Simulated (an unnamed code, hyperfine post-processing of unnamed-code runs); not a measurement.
# MgS: muon and muonium states, part 2 of 2

Aim: the sites at which an implanted muon comes to rest in MgS, and what a muon-spin experiment would see there. The muon is a hydrogen atom in the runs.

unnamed code; PBE.

So far. Step 3 (Start at (0.101, 0.133, 0.136), neutral cell): Nearest to the muon at the end: Mg 2.22 Å, Mg 2.22 Å, Mg 2.22 Å, Mg 2.25 Å, S 2.31 Å, S 2.32 Å. The cell's moment is 0.75 μB: the electron is only partly bound, so no coupling is read. Step 4 (Start at (0.257, 0.329, 0.401), cell charge +1): Nearest to the muon at the end: S 1.40 Å, Mg 2.10 Å, Mg 2.10 Å, S 2.17 Å, Mg 3.00 Å, Mg 3.01 Å.

### 5. Start at (0.251, 0.255, 0.443), neutral cell

Level of this step: DFT, PBE, plane-wave PAW, PAW set soft_2, collinear spin, scalar-relativistic (unnamed code).

The electron is added to the relaxed positive state, to see whether it binds there.

input.yaml reads:

```yaml
crystal:
  lattice:
    - [5.2033, 5.2033, 0.0]
    - [0.0, 5.2033, 5.2033]
    - [5.2033, 0.0, 5.2033]
  atoms:
    - { symbol: S, position: [0.2503204951, 0.2545710322, 0.2528508227] }
    - { symbol: S, position: [0.7532335169, 0.2527044932, 0.2456916503] }
    - { symbol: S, position: [0.2503833487, 0.2546140964, 0.7382258762] }
    - { symbol: S, position: [0.7475070269, 0.256466593, 0.7466753124] }
    - { symbol: S, position: [0.2484737094, 0.7574433894, 0.2456972043] }
    - { symbol: S, position: [0.7503583025, 0.7546120488, 0.244913454] }
    - { symbol: S, position: [0.252239977, 0.751748585, 0.7466669405] }
    - { symbol: S, position: [0.7503604787, 0.754594875, 0.7552554044] }
    - { symbol: Mg, position: [0.0013441443, 0.0055784604, -0.0069553265] }
    - { symbol: Mg, position: [0.5092672585, -0.0042968693, -0.0069790009] }
    - { symbol: Mg, position: [-0.003359604, 0.0008354419, 0.5015919897] }
    - { symbol: Mg, position: [0.5290352734, -0.0242755835, 0.5060412552] }
    - { symbol: Mg, position: [-0.0085497348, 0.5135134174, -0.0069884171] }
    - { symbol: Mg, position: [0.5041025251, 0.5083081422, -0.0059551309] }
    - { symbol: Mg, position: [-0.0284913261, 0.533265775, 0.5060302376] }
    - { symbol: Mg, position: [0.4993986429, 0.5036270977, 0.4949842024] }
    - { symbol: H, position: [0.2511059655, 0.2553290052, 0.4428035256], spin: 0.8 }
magnetization:
  spin_polarized: true
kpoints:
  mp_grid: { grid: [2, 2, 2] }
scf:
  lower_state_search: "off"
  occupations: { method: fermi_dirac, width: 0.02 }
hamiltonian:
  xc: pbe
output:
  efg:
    contact_densities: true
    quadrupole_moments_barn: { S: -0.0694, Mg: 0.1994 }
  forces: true
# [... lines on directions and stored grids left out ...]
relax:
  f_tol: 0.03
  max_steps: 35
```

Run with:

```sh
$ dft run input.yaml --threads 4 --pin off --max-ram 8192MiB --backend cpu --events-out ev --progress --plain --runs-dir out
```

Numbers of over 12 decimals in the logs are rounded to 6 here.

Output:

```text
[...]
Crystal: 17 atoms, lattice volume = 281.752 Å³
Basis set: ecut = 420 eV, 5577 PW (Γ), exchange–correlation on 100×100×100 points (8 copies of the dense FFT grid, shifted against one another)
Bands: 82, of which v1, the nominal top of the filled ones, is band 65 counted from 1 (64 counted from 0)
Symmetry: 1 space group operations
[...]
k-points: 8
[...]
Starting moments: Σ|m| = 0.8 μB on 1 of 17 sites
[...]
SCF iter  11: F=-22642.656673 eV  HF=-22642.656673 eV  |F-HF|=1.43e-8  |Δ(HF+E_count)|=   1.96e-6  Δρ=2.64e-6 (↑2.64e-6 ↓2.44e-6)  dr2=6.07e-8  dr2_m=7.79e-9  M=0.254 μB ∫|m|=0.296 μB  ethr=7.76e-10  ⟨swp⟩=6.1  Hψ=7897  notcnv=0
SCF 1 converged in 11 iterations: F = -22642.656673 eV  dr2 = 6.07e-8
[...]
atoms:
    - { symbol: S, position: [0.250392, 0.254624, 0.211229] }
    - { symbol: S, position: [0.740095, 0.254390, 0.249422] }
    - { symbol: S, position: [0.250394, 0.254625, 0.776961] }
    - { symbol: S, position: [0.760695, 0.254854, 0.738889] }
    - { symbol: S, position: [0.250159, 0.744326, 0.249422] }
    - { symbol: S, position: [0.750391, 0.754621, 0.244939] }
    - { symbol: S, position: [0.250624, 0.764926, 0.738889] }
    - { symbol: S, position: [0.750392, 0.754621, 0.743458] }
    - { symbol: Mg, position: [0.00369699, 0.00792736, -0.00492366] }
    - { symbol: Mg, position: [0.511849, -0.00683368, -0.00584098] }
    - { symbol: Mg, position: [0.00371213, 0.00794253, 0.486630] }
    - { symbol: Mg, position: [0.506541, -0.00152635, 0.494250] }
    - { symbol: Mg, position: [-0.011065, 0.516081, -0.00584157] }
    - { symbol: Mg, position: [0.497070, 0.501300, -0.00672524] }
    - { symbol: Mg, position: [-0.00575406, 0.510768, 0.494251] }
    - { symbol: Mg, position: [0.497086, 0.501317, 0.501682] }
    - { symbol: H, position: [0.250452, 0.254678, 0.493860] }
[key lines of the parts left out:]
SCF converged after 3 iterations
Magnetization: 0.0000 μB (64.5000 up, 64.5000 down)
Free energy (F): -22643.218931 eV
Fermi energy:    8.495109 eV
```

Run time: 59 s. Hardware: 4 threads of Arm Neoverse V1, shared host; peak memory 0.95 GiB.

The steps of the relaxation:

```
step  energy less that of the first step (eV)  largest force component (eV/Å)
   1                                   0.0000                          1.0039
   2                                  -0.1195                          0.8629
   3                                  -0.3233                          0.6980
   4                                  -0.4885                          0.5057
   5                                  -0.5465                          0.1316
   6                                  -0.5586                          0.0791
   7                                  -0.5612                          0.0625
   8                                  -0.5623                          0.0019
   9                                  -0.5623                          0.0019
```

The atoms that moved most (Å):

```
atom      dx      dy      dz  length
 H17   0.262  -0.007   0.262   0.371
  S1  -0.216   0.001  -0.216   0.306
  S3   0.202   0.000   0.202   0.285
Mg12  -0.178   0.001   0.057   0.187
Mg15   0.057   0.001  -0.178   0.187
Mg11  -0.041   0.074  -0.041   0.094
Mg14  -0.041  -0.073  -0.040   0.093
  S8  -0.061   0.000  -0.061   0.087
```

Final coordinates:

```xyz
17
Lattice="5.2033 5.2033 0.0000 0.0000 5.2033 5.2033 5.2033 0.0000 5.2033" Properties=species:S:1:pos:R:3 pbc="T T T"
S     2.4020    2.6278    2.4240
S     5.1488    5.1746    2.6215
S     5.3456    2.6278    5.3676
S     7.8028    5.2842    5.1707
S     2.5995    5.1746    5.1708
S     5.1790    7.8310    5.2010
S     5.1487    5.2842    7.8248
S     7.7729    7.8310    7.7950
Mg   -0.0064    0.0605    0.0156
Mg    2.6329    2.6277   -0.0660
Mg    2.5514    0.0606    2.5734
Mg    5.2074    2.6277    2.5638
Mg   -0.0880    2.6277    2.6549
Mg    2.5514    5.1948    2.5734
Mg    2.5418    2.6277    5.2294
Mg    5.1969    5.1950    5.2189
H     3.8729    2.6283    3.8949
```

Nearest to the muon at the end: Mg 1.88 Å, Mg 1.88 Å, S 2.08 Å, S 2.08 Å, S 3.12 Å, S 3.12 Å. The cell's moment is 0.00 μB: the start moment was lost and the run ended unpolarised, so it gives no muonium coupling; whether a polarised solution lies lower at this site wasn't tested.

### 6. The sites together

| start | cell charge | energy above the lowest of this charge (eV) | nearest atoms (Å) | A_iso (MHz) | Δ (μs⁻¹) |
| --- | --- | --- | --- | --- | --- |
| 1 | +1 | 0.00 | S 1.37, Mg 2.29 | - | 0.020 |
| 1 | 0 | 0.42 | Mg 2.22, Mg 2.22 | - | - |
| 2 | +1 | 0.01 | S 1.40, Mg 2.10 | - | 0.022 |
| 2 | 0 | 0.00 | Mg 1.88, Mg 1.88 | - | - |

### 7. What came out

| Quantity | Value |
| --- | --- |
| lowest site found, positive muon | S 1.37, Mg 2.29 Å; Δ 0.020 μs⁻¹ |
| lowest site found, neutral cell | Mg 1.88, Mg 1.88 Å; no coupling read |

**Reading.** The positive muon binds to one S at 1.37 Å. In zero field the polarisation of the positive muon would relax on a scale of 1/Δ = 49 μs. Only a few starting points were tried, so a lower site may exist. The muon is held at rest: its zero-point motion, several tenths of an eV, can reorder sites and changes contact couplings. A charged cell sits in a uniform background, and the muon's images lie only 7.4 Å apart, which can shift site energies by tenths of an eV. Semilocal functionals tend to spread the electron of a neutral centre too far.

[Logs are printed without paths, hosts, clocks, repeated set-up lines and the standing remarks that a program may print on its own settings, such as how far it seeks lower states.]

[Hosts, paths, dates, database ids (printed as entryN), source tags and the programs' standing remarks are cut or masked in the printed files.]
